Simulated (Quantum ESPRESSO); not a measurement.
# Angle-resolved view of the (211) face of fcc Al (16-atom slab), part 4 of 7

Wanted: the bands by layer, the work function or ionisation potential, and valence spectra of the (211) face of fcc Al (16-atom slab).

Quantum ESPRESSO 7.5; DFT, PBEsol, plane waves, ultrasoft GBRV pseudopotentials, scalar-relativistic.

So far. Step 2 (The crystal that the slab is cut from: self-consistent …): The run ends at a pressure of -2.10 GPa. Step 4 (Projected DOS and spectra): At the Fermi level the DOS is 0.45 states/eV a cell, and on the broadened curves Al 3p holds 59 % of the total there.

## (6) Self-consistent run

The self-consistent run comes first.

scf.in reads:

```
&control
  calculation = 'scf'
  prefix = 'pes'
  outdir = './tmp'
  pseudo_dir = './pp'
  tprnfor = .true.
/
&system
  ibrav = 0
  nat = 16
  ntyp = 1
  ecutwfc = 40.0
  ecutrho = 200.0
  occupations = 'smearing'
  nbnd = 41
  smearing = 'fd'
  degauss = 0.00367
/
&electrons
  conv_thr = 9.6e-08
  mixing_beta = 0.3
  electron_maxstep = 120
  mixing_mode = 'local-TF'
/
ATOMIC_SPECIES
Al 26.9815 al_pbesol_v1.uspp.F.UPF
CELL_PARAMETERS angstrom
 2.863506460 0.000000000 0.000000000
 -5.727012930 7.014130450 0.000000000
 0.000000000 0.000000000 26.399344750
ATOMIC_POSITIONS crystal
Al 0.703536750 0.851768370 0.731788170
Al 0.542910680 0.521455340 0.702261710
Al 0.379300320 0.189650160 0.674802560
Al 0.205506070 0.852753030 0.639491290
Al 0.042948250 0.521474130 0.608677820
Al 0.875000000 0.187500000 0.578280640
Al 0.708333330 0.854166670 0.546968390
Al 0.541666670 0.520833330 0.515656130
Al 0.375000000 0.187500000 0.484343870
Al 0.208333330 0.854166670 0.453031610
Al 0.041666670 0.520833330 0.421719360
Al 0.873722270 0.186861140 0.391322190
Al 0.711155920 0.855577960 0.360508670
Al 0.537366000 0.518683000 0.325197450
Al 0.373758280 0.186879140 0.297738270
Al 0.213126850 0.856563420 0.268211870
K_POINTS automatic
16 16 1 0 0 0
```

The run is started by

```console
> OMP_NUM_THREADS=1 mpirun -n 4 pw.x -nk 4 -in scf.in > scf.out
```

Log:

```text
[banner, memory and clock lines left out]
Program PWSCF v.7.5 starts

          URL

     Message from routine setup:
     using ibrav=0 with symmetry is DISCOURAGED, use correct ibrav instead

     G-vector sticks info

     bravais-lattice index     =            0
     lattice parameter (alat)  =       5.4112  a.u.
     unit-cell volume          =    3578.1765 (a.u.)^3
     number of atoms/cell      =           16
     number of atomic types    =            1
     number of electrons       =        48.00
     number of Kohn-Sham states=           41
     kinetic-energy cutoff     =      40.0000  Ry
     charge density cutoff     =     200.0000  Ry
     scf convergence threshold =      9.6E-08
     mixing beta               =       0.3000
     number of iterations used =            8  local-TF  mixing
     Exchange-correlation= SLA  PW   PSX  PSC
                           (   1   4  10   8   0   0   0)

     celldm(1)=   5.411243  celldm(2)=   0.000000  celldm(3)=   0.000000
     celldm(4)=   0.000000  celldm(5)=   0.000000  celldm(6)=   0.000000

     crystal axes: (cart. coord. in units of alat)
               a(1) = (   1.000000   0.000000   0.000000 )
               a(2) = (  -2.000000   2.449490   0.000000 )
               a(3) = (   0.000000   0.000000   9.219237 )

     reciprocal axes: (cart. coord. in units 2 pi/alat)
               b(1) = (  1.000000  0.816496 -0.000000 )
               b(2) = (  0.000000  0.408248  0.000000 )
               b(3) = (  0.000000 -0.000000  0.108469 )

     PseudoPot. # 1 for Al read from file:
     ./pp/al_pbesol_v1.uspp.F.UPF
     Pseudo is Ultrasoft + core correction, Zval =  3.0
     Generated by new atomic code, or converted to UPF format
     Using radial grid of  893 points,  3 beta functions with:
                l(1) =   0
                l(2) =   1
                l(3) =   2
     Q(r) pseudized with  8 coefficients,  rinner =    0.900   0.900   0.900
                                                       0.900   0.900

     atomic species   valence    mass     pseudopotential
     Al                3.00    26.98150     Al( 1.00)

      2 Sym. Ops. (no inversion) found

   Cartesian axes

     site n.     atom                  positions (alat units)
         1        Al     tau(   1) = (  -1.0000000   2.0863981   6.7465286  )
         2        Al     tau(   2) = (  -0.5000000   1.2772996   6.4743172  )
         3        Al     tau(   3) = (  -0.0000000   0.4645462   6.2211647  )
         4        Al     tau(   4) = (  -1.5000000   2.0888100   5.8956218  )
         5        Al     tau(   5) = (  -1.0000000   1.2773457   5.6115451  )
         6        Al     tau(   6) = (   0.5000000   0.4592794   5.3313063  )
         7        Al     tau(   7) = (  -1.0000000   2.0922727   5.0426312  )
         8        Al     tau(   8) = (  -0.5000000   1.2757760   4.7539561  )
         9        Al     tau(   9) = (  -0.0000000   0.4592794   4.4652809  )
        10        Al     tau(  10) = (  -1.5000000   2.0922727   4.1766058  )
        11        Al     tau(  11) = (  -1.0000000   1.2757760   3.8879307  )
        12        Al     tau(  12) = (   0.5000000   0.4577145   3.6076920  )
        13        Al     tau(  13) = (  -1.0000000   2.0957297   3.3236149  )
        14        Al     tau(  14) = (  -0.5000000   1.2705088   2.9980724  )
        15        Al     tau(  15) = (  -0.0000000   0.4577586   2.7449197  )
        16        Al     tau(  16) = (  -1.5000000   2.0981435   2.4727088  )

     number of k points=    81  Fermi-Dirac smearing, width (Ry)=  0.0037
                       cart. coord. in units 2pi/alat
        k(    1) = (   0.0000000   0.0000000   0.0000000), wk =   0.0078125
        k(    2) = (   0.0000000   0.0255155   0.0000000), wk =   0.0156250
        k(    3) = (   0.0000000   0.0510310   0.0000000), wk =   0.0156250
        k(    4) = (   0.0000000   0.0765465   0.0000000), wk =   0.0156250
        k(    5) = (   0.0000000   0.1020621   0.0000000), wk =   0.0156250
        k(    6) = (   0.0000000   0.1275776   0.0000000), wk =   0.0156250
        k(    7) = (   0.0000000   0.1530931   0.0000000), wk =   0.0156250
        k(    8) = (   0.0000000   0.1786086   0.0000000), wk =   0.0156250
        k(    9) = (   0.0000000  -0.2041241   0.0000000), wk =   0.0078125
        k(   10) = (   0.0625000   0.0510310   0.0000000), wk =   0.0312500
        k(   11) = (   0.0625000   0.0765465   0.0000000), wk =   0.0312500
        k(   12) = (   0.0625000   0.1020621   0.0000000), wk =   0.0312500
        k(   13) = (   0.0625000   0.1275776   0.0000000), wk =   0.0312500
        k(   14) = (   0.0625000   0.1530931   0.0000000), wk =   0.0312500
        k(   15) = (   0.0625000   0.1786086   0.0000000), wk =   0.0312500
        k(   16) = (   0.0625000   0.2041241   0.0000000), wk =   0.0156250
[...]
k(   74) = (  -0.5000000  -0.3827327   0.0000000), wk =   0.0156250
        k(   75) = (  -0.5000000  -0.3572172   0.0000000), wk =   0.0156250
        k(   76) = (  -0.5000000  -0.3317017   0.0000000), wk =   0.0156250
        k(   77) = (  -0.5000000  -0.3061862   0.0000000), wk =   0.0156250
        k(   78) = (  -0.5000000  -0.2806707   0.0000000), wk =   0.0156250
        k(   79) = (  -0.5000000  -0.2551552   0.0000000), wk =   0.0156250
        k(   80) = (  -0.5000000  -0.2296396   0.0000000), wk =   0.0156250
        k(   81) = (  -0.5000000  -0.6123724   0.0000000), wk =   0.0078125

     Dense  grid:   170795 G-vectors     FFT dimensions: (  25,  80, 225)

     Smooth grid:   122229 G-vectors     FFT dimensions: (  24,  72, 216)

     Initial potential from superposition of free atoms

     starting charge      47.9623, renormalised to      48.0000

     negative rho (up, down):  3.202E-04 0.000E+00
     Starting wfcs are   64 randomized atomic wfcs

     per-process dynamical memory:   355.0 Mb

     Self-consistent Calculation

     iteration #  1     ecut=    40.00 Ry     beta= 0.30
     Davidson diagonalization with overlap
     ethr =  1.00E-02,  avg # of iterations =  3.4

     negative rho (up, down):  1.401E-05 0.000E+00

     total energy              =    -106.50389553 Ry
     estimated scf accuracy    <       1.49247593 Ry

     iteration #  2     ecut=    40.00 Ry     beta= 0.30
     Davidson diagonalization with overlap
     ethr =  3.11E-03,  avg # of iterations =  1.0

     total energy              =    -106.38512469 Ry
     estimated scf accuracy    <       0.92559450 Ry

     iteration #  3     ecut=    40.00 Ry     beta= 0.30
     Davidson diagonalization with overlap
[...]
total energy              =    -106.42766271 Ry
     estimated scf accuracy    <       0.00000012 Ry

     iteration # 15     ecut=    40.00 Ry     beta= 0.30
     Davidson diagonalization with overlap
     ethr =  2.43E-10,  avg # of iterations =  1.9

     negative rho (up, down):  4.148E-04 0.000E+00

     End of self-consistent calculation

          k = 0.0000 0.0000 0.0000 ( 15381 PWs)   bands (ev):

    -9.0943  -8.5008  -7.5902  -6.4195  -6.1229  -6.0889  -5.5434  -5.4758
    -5.0326  -4.5065  -4.4937  -3.7307  -3.2016  -2.8606  -2.1380  -1.4670
    -1.1981  -0.3018  -0.0925   0.9305   1.4594   2.1106   2.5029   2.5212
     2.8768   3.0212   3.1206   3.5759   3.9836   4.0027   4.1913   4.8910
     5.1216   5.2292   5.6636   5.9161   5.9552   6.5359   6.6932   6.7588
     6.8904

          k = 0.0000 0.0255 0.0000 ( 15377 PWs)   bands (ev):

    -9.0826  -8.4894  -7.5796  -6.4835  -6.3900  -5.8582  -5.7268  -5.1517
    -5.1010  -4.7168  -4.1792  -3.8452  -3.1577  -2.7709  -2.2211  -1.4369
    -1.1048  -0.4531   0.0480   0.9211   1.4420   1.8123   2.1659   2.4086
     2.9108   3.1915   3.3718   3.4756   3.8033   4.2223   4.5446   4.5965
     5.0379   5.5297   5.6314   5.8954   6.1344   6.2731   6.6747   6.7741
     7.2443

          k = 0.0000 0.0510 0.0000 ( 15367 PWs)   bands (ev):

    -9.0476  -8.4552  -7.5482  -6.8026  -6.4010  -6.1567  -5.3751  -5.2852
    -4.8452  -4.6954  -4.0879  -3.7938  -3.1130  -2.6280  -2.2904  -1.4168
    -0.8570  -0.6566   0.2256   0.8593   1.1529   1.4304   1.8195   2.1929
     2.7204   3.0053   3.3781   3.9269   3.9824   4.3475   4.4431   4.9238
     5.2575   5.4650   5.6439   5.7243   6.3414   6.5513   6.7756   6.8492
     7.0866

          k = 0.0000 0.0765 0.0000 ( 15351 PWs)   bands (ev):

    -8.9892  -8.3984  -7.4984  -7.1096  -6.5436  -6.2767  -5.5987  -4.9062
[...]
7.1276

          k = 0.0000 0.1021 0.0000 ( 15353 PWs)   bands (ev):

[...]
7.3508

          k = 0.0000 0.1276 0.0000 ( 15331 PWs)   bands (ev):

[...]
7.2677

          k = 0.0000 0.1531 0.0000 ( 15324 PWs)   bands (ev):

[...]
7.6017

          k = 0.0000 0.1786 0.0000 ( 15312 PWs)   bands (ev):

[...]
7.7447

          k = 0.0000-0.2041 0.0000 ( 15302 PWs)   bands (ev):

[...]
7.7532

          k = 0.0625 0.0510 0.0000 ( 15357 PWs)   bands (ev):

[...]
6.8900

          k = 0.0625 0.0765 0.0000 ( 15360 PWs)   bands (ev):

[...]
6.8869

          k = 0.0625 0.1021 0.0000 ( 15358 PWs)   bands (ev):

[...]
6.9398

          k = 0.0625 0.1276 0.0000 ( 15364 PWs)   bands (ev):

[...]
7.1388

          k = 0.0625 0.1531 0.0000 ( 15353 PWs)   bands (ev):

[...]
7.1293

          k = 0.0625 0.1786 0.0000 ( 15341 PWs)   bands (ev):

[...]
7.1699

          k = 0.0625 0.2041 0.0000 ( 15320 PWs)   bands (ev):

[...]
7.2185

          k = 0.0625-0.0255 0.0000 ( 15344 PWs)   bands (ev):

[...]
k = 0.0625 0.0000 0.0000 ( 15351 PWs)   bands (ev):

[...]
k = 0.1250-0.0765 0.0000 ( 15341 PWs)   bands (ev):

[...]
k = 0.1250-0.0510 0.0000 ( 15362 PWs)   bands (ev):

[...]
k = 0.1250-0.0255 0.0000 ( 15353 PWs)   bands (ev):

[...]
k = 0.1875-0.0510 0.0000 ( 15339 PWs)   bands (ev):

[...]
k = 0.1875-0.0255 0.0000 ( 15344 PWs)   bands (ev):

[...]
k = 0.4375 0.3827 0.0000 ( 15175 PWs)   bands (ev):

[...]
k = 0.4375 0.4082 0.0000 ( 15175 PWs)   bands (ev):

[...]
k = 0.4375 0.4848 0.0000 ( 15194 PWs)   bands (ev):

[...]
k = 0.4375 0.5103 0.0000 ( 15195 PWs)   bands (ev):

[...]
k = 0.4375 0.5358 0.0000 ( 15199 PWs)   bands (ev):

[...]
k = 0.4375 0.1531 0.0000 ( 15204 PWs)   bands (ev):

[...]
k = 0.4375 0.1786 0.0000 ( 15212 PWs)   bands (ev):

[...]
k = 0.4375 0.2041 0.0000 ( 15208 PWs)   bands (ev):

[...]
k =-0.5000-0.4082 0.0000 ( 15190 PWs)   bands (ev):

[...]
k =-0.5000-0.3827 0.0000 ( 15190 PWs)   bands (ev):

[...]
5.6622

          k =-0.5000-0.3572 0.0000 ( 15198 PWs)   bands (ev):

[...]
5.6564

          k =-0.5000-0.3317 0.0000 ( 15202 PWs)   bands (ev):

[...]
5.2092

          k =-0.5000-0.3062 0.0000 ( 15200 PWs)   bands (ev):

[...]
4.8743

          k =-0.5000-0.2807 0.0000 ( 15178 PWs)   bands (ev):

[...]
4.8179

          k =-0.5000-0.2552 0.0000 ( 15194 PWs)   bands (ev):

[...]
4.7108

          k =-0.5000-0.2296 0.0000 ( 15198 PWs)   bands (ev):

[...]
-0.1045  -0.1045   0.4757   0.4757   1.2824   1.2824   1.5075   1.5075
     1.9553   1.9553   2.3928   2.3928   2.5918   2.5918   2.8472   2.8472
     3.0441   3.0441   3.2720   3.2720   3.9939   3.9940   4.0352   4.0353
     4.5900

          k =-0.5000-0.6124 0.0000 ( 15216 PWs)   bands (ev):

    -3.9622  -3.9622  -3.8950  -3.8950  -3.4339  -3.4339  -3.2599  -3.2599
    -2.5743  -2.5743  -2.3297  -2.3296  -1.4827  -1.4827  -1.0615  -1.0615
    -0.0857  -0.0857   0.4832   0.4832   1.4204   1.4204   1.5473   1.5473
     2.1371   2.1371   2.4333   2.4333   2.5283   2.5283   2.6906   2.6906
     3.0485   3.0486   3.2086   3.2086   3.8280   3.8280   4.2064   4.2066
     4.5581

     the Fermi energy is     1.8529 ev

!    total energy              =    -106.42766310 Ry
     estimated scf accuracy    <       0.00000010 Ry
     smearing contrib. (-TS)   =      -0.00394100 Ry
     internal energy E=F+TS    =    -106.42372210 Ry

     The total energy is F=E-TS. E is the sum of the following terms:
     one-electron contribution =    -782.81473252 Ry
     hartree contribution      =     404.82744857 Ry
     xc contribution           =     -67.45477311 Ry
     ewald contribution        =     339.01833497 Ry

     convergence has been achieved in  15 iterations

     negative rho (up, down):  4.148E-04 0.000E+00

     Forces acting on atoms (cartesian axes, Ry/au):

     atom    1 type  1   force =     0.00000000   -0.00204153   -0.00382577
     atom    2 type  1   force =     0.00000000    0.00163392   -0.00191002
     atom    3 type  1   force =     0.00000000   -0.00011332    0.00046130
     atom    4 type  1   force =     0.00000000    0.00178613   -0.00278703
     atom    5 type  1   force =     0.00000000   -0.00277170   -0.00153646
     atom    6 type  1   force =     0.00000000    0.00050880    0.00418098
     atom    7 type  1   force =     0.00000000   -0.00022886    0.00080691
     atom    8 type  1   force =     0.00000000   -0.00101497    0.00036506
     atom    9 type  1   force =     0.00000000    0.00101603   -0.00036516
     atom   10 type  1   force =     0.00000000    0.00022662   -0.00080718
     atom   11 type  1   force =     0.00000000   -0.00050669   -0.00418041
     atom   12 type  1   force =     0.00000000    0.00277075    0.00153585
     atom   13 type  1   force =     0.00000000   -0.00178487    0.00278783
     atom   14 type  1   force =     0.00000000    0.00011035   -0.00046134
     atom   15 type  1   force =     0.00000000   -0.00163440    0.00191002
     atom   16 type  1   force =     0.00000000    0.00204374    0.00382543

     Total force =     0.011485     Total SCF correction =     0.000342

     XML data file, charge density, pseudopotentials, collected wavefunctions

                                        0.00s GPU  (    2172 calls)
```

Run time: 9.8 min. Hardware: 4 MPI ranks of Arm Neoverse V1, shared host; 39 min of CPU time.

Numbers from this step:

* free energy: -1448.0221 eV
* Fermi energy: 1.853 eV

## (7) Planar potential and vacuum level

pp.x writes the bare plus Hartree potential and average.x takes its planar mean, whose flat part in the vacuum is the vacuum level.

pp.in reads:

```
&inputpp
  prefix = 'pes'
  outdir = './tmp'
  filplot = 'v.dat'
  plot_num = 11
/
```

average.in reads:

```
1
v.dat
1.0
400
3
3.779
```

The run is started by

```console
> OMP_NUM_THREADS=1 pp.x -in pp.in > pp.out
> OMP_NUM_THREADS=1 average.x < average.in > average.out
```

Log:

```text
[banner, memory and clock lines left out]
Program POST-PROC v.7.5 starts

          URL

     ./tmp/pes.save/

     IMPORTANT: XC functional enforced from input :
     Exchange-correlation= PBESOL
                           (   1   4  10   8   0   0   0)
     Any further DFT definition will be discarded
     Please, verify this is what you really want

     G-vector sticks info

     negative rho (up, down):  4.148E-04 0.000E+00

     Calling punch_plot, plot_num =  11
     Writing data to file  v.dat
     Message from routine chdens:
     namelist plot not found or invalid, exiting
```

Elapsed: 1.9 s, on 1 MPI rank.

This step gave:

* work function, upper face: 4.193 eV
* work function, lower face: 4.193 eV

From the Fermi level. Planar mean, electrostatic potential against z:

| z (Å) | planar mean, electrostatic potential (eV) |
| --- | --- |
| 0 | 4.19 |
| 1 | 4.19 |
| 2 | 4.19 |
| 3 | 4.19 |
| 4 | 4.18 |
| 5 | 4.07 |
| 6 | 2.75 |
| 7 | -4.38 |
| 8 | -7.31 |
| 9 | -5.97 |
| 10 | -6.65 |
| 11 | -6.76 |
| 12 | -6.57 |
| 13 | -6.63 |
| 14 | -6.63 |
| 15 | -6.68 |
| 16 | -6.74 |
| 17 | -6.06 |
| 18 | -7.08 |
| 19 | -6.40 |
| 20 | 0.632 |
| 21 | 3.85 |
| 22 | 4.17 |
| 23 | 4.19 |
| 24 | 4.19 |
| 25 | 4.19 |
| 26 | 4.19 |

(Continued in part 5 of 7.)

[Logs are printed without paths, hosts, clocks, repeated set-up lines and the standing remarks that a program may print on its own settings, such as how far it seeks lower states.]

[Hosts, paths, dates, database ids (printed as entryN), source tags and the programs' standing remarks are cut or masked in the printed files.]

[Maps of the electrostatic potential energy from the unnamed code leave out the sawtooth potential of an applied field or a dipole correction, so their vacuum need not be flat; work functions include it.]
